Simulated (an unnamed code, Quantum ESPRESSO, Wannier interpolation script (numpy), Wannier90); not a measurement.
# Berry curvature and Hall response of FeCo, part 3 of 3

Aim: the intrinsic anomalous Hall and Nernst conductivities of FeCo, and how far they are converged.

Quantum ESPRESSO and Wannier90; PBE, plane waves, spinors with spin–orbit coupling; Wannier interpolation.

So far, Hall vector (S/cm): step 8 (sums over the zone) -142.

### Step 9. Spin Hall conductivity by postw90

Level of this step: PBE plane-wave DFT on spinors with spin-orbit coupling, PseudoDojo norm-conserving fully relativistic potentials; Wannier interpolation, rigid bands, intrinsic parts; majority spin along the axis (Wannier90).

postw90 gives one component by its own formula, as a check of size and sign.

The input, w.win:

```
(the same file with)
berry = true
berry_task = shc
shc_method = qiao
berry_kmesh = 25 25 25
shc_alpha = 1
shc_beta = 2
shc_gamma = 3
kubo_adpt_smr = false
kubo_smr_fixed_en_width = 0.02
fermi_energy_min = 17.4146
fermi_energy_max = 19.4146
fermi_energy_step = 0.1
```

Launch:

```sh
$ OMP_NUM_THREADS=1 mpirun -n 4 postw90.x w > shc.out
```

The program printed:

```text
[excerpt: banners, tables of k-points and intermediate centres left out]
                                    SYSTEM
                                    ------
                              Lattice Vectors (Ang)
                    a_1     2.857000   0.000000   0.000000
                    a_2     0.000000   2.857000   0.000000
                    a_3     0.000000   0.000000   2.857000
                   Unit Cell Volume:      23.32012  (Ang^3)
                        Reciprocal-Space Vectors (Ang^-1)
                    b_1     2.199225   0.000000   0.000000
                    b_2     0.000000   2.199225   0.000000
                    b_3     0.000000   0.000000   2.199225
 *----------------------------------------------------------------------------*
 |   Site       Fractional Coordinate          Cartesian Coordinate (Ang)     |
 +----------------------------------------------------------------------------+
 | fe   1   0.50000   0.50000   0.50000   |    1.42850   1.42850   1.42850    |
 | co   1   0.00000   0.00000   0.00000   |    0.00000   0.00000   0.00000    |
 *----------------------------------------------------------------------------*
 *-------------------------------- POSTW90 -----------------------------------*
 |  Number of Wannier Functions               :                36             |
 |  Number of electrons per state             :                 1             |
 |  Scissor shift applied to conduction bands :             0.000             |
 |  Number of valence bands                   :       not defined             |
 |  Fermi energy     :      21 steps from   17.415 to   19.415 eV             |
 |  Output verbosity (1=low, 5=high)          :                 1             |
 |  Timing Level (1=low, 5=high)              :                 1             |
[... cut ...]
 +----------------------------------------------------------------------------+
 | Completeness relation is fully satisfied [Eq. (B1), PRB 56, 12847 (1997)]  |
 +----------------------------------------------------------------------------+
 |                  b_k Vectors (Ang^-1) and Weights (Ang^2)                  |
 |                  ----------------------------------------                  |
 |            No.         b_k(x)      b_k(y)      b_k(z)        w_b           |
 |            ---        --------------------------------     --------        |
 +----------------------------------------------------------------------------+
 |                           b_k Directions (Ang^-1)                          |
 |                           -----------------------                          |
 |            No.           x           y           z                         |
 |            ---        --------------------------------                     |
 +----------------------------------------------------------------------------+
 Reading restart information from file w.chk :
 written on   at 01:42:54 ... done
 Reading overlaps from w.mmn in get_AA_R
 Reading spin matrices from w.spn in get_SS_R : Created
 Reading spin matrices from w.spn in get_SHC_R : Created
 Reading overlaps from w.mmn in get_SHC_R
 Properties calculated in module  b e r r y
   * Spin Hall Conductivity
     Qiao's SHC (Phys.Rev.B 98.214402)
     Fermi energy scan
 Calculation started
 Interpolation grid: 25 25 25
 Using fixed smearing
       fixed smearing width    0.020 eV
 Output data files related to Spin Hall conductivity:
   * w-shc-fermiscan.dat
 All done: postw90 exiting
```

Hardware: 4 MPI ranks of Arm Neoverse V1, shared host.

The component asked for, z:xy, has its spin off the axis of the moments.

T = 0 K, mesh [25, 25, 25]. Spin Hall conductivity, z:xy against shift of the Fermi energy, zero at the Fermi energy typed for the model:

```csv
shift of the Fermi energy (eV),"spin Hall conductivity, z:xy ((hbar/e) S/cm)"
-1.000,674
-0.900,848
-0.800,160
-0.700,61.7
-0.600,45.7
-0.500,71.5
-0.400,64.6
-0.300,77.2
-0.200,348
-0.100,701
0.000,329
0.100,291
0.200,202
0.300,175
0.400,75.8
0.500,962
0.600,356
0.700,1830
0.800,1972
0.900,765
1.000,-132
```

The scan is centred on the Fermi energy typed for the model. At zero temperature and on this coarse mesh it is a rough check: at zero shift it gives 329, and the dense sum at 300 K gave 419 for this component.

### Step 10. Size in conductance quanta

The volume an atom is 11.66 Å³, and its cube root, d = 2.27 Å, serves as a length scale. One conductance quantum over that length gives (e²/h)/d = 3.874×10⁻⁵ S / 2.27×10⁻⁸ cm = 1707 S/cm. The computed -246 S/cm is -0.14 of that. For a sample with a resistivity of 50 μΩ cm (σ = 2×10⁴ S/cm, a value assumed for the example) the Hall angle would be -246/20000 = -1.2 %.

### Step 11. Summary of results

```json
{
 "state": "ferromagnetic",
 "anomalous Hall conductivity at 300 K (yz, zx, xy)": "-142, -142, -142 S/cm",
 "anomalous Nernst conductivity at 300 K (yz, zx, xy)": "-0.14, -0.14, -0.14 A/(m K)",
 "Wannier functions": "36, miss along the path 8.3 meV r.m.s. near the Fermi energy"
}
```

What this shows: At 300 K the intrinsic Hall conductivity along the spin axis is -246 S/cm. A shift of the Fermi energy by ±0.1 eV moves the largest component between -146 and -99.4 S/cm. The Nernst value follows the slope of the Hall curve: the Mott formula on that slope gives -0.24 A/(m K) against -0.24 from the full integral. The curvature on the map reaches about 43 Å². The search found 3 touching points with a Chern number within 0.2 eV of the Fermi energy; their charges sum to +3, so the list is not whole. No headline spin Hall value is taken, since the listed components don't have their spin along these moments. Only the intrinsic part is computed; wherever there are carriers, scattering adds side-jump and skew parts of either sign. The typed magnetic state was kept; it was not shown to be the lowest, and a real sample may order otherwise.

[Logs and program files are shortened in this print: banners, set-up blocks, solver, clock and traceback lines can be left out without a mark of their own.]

[Logs are printed without paths, hosts, clocks, repeated set-up lines and the standing remarks that a program may print on its own settings, such as how far it seeks lower states.]

[Hosts, paths, dates, database ids (printed as entryN), source tags and the programs' standing remarks are cut or masked in the printed files.]

[Where a cell is said to come from a database of computed structures, the database is the Materials Project.]

[Lattice constants of own cells that a recipe calls measured were typed without a cited source.]

[This study's Quantum ESPRESSO runs used version 7.5.]
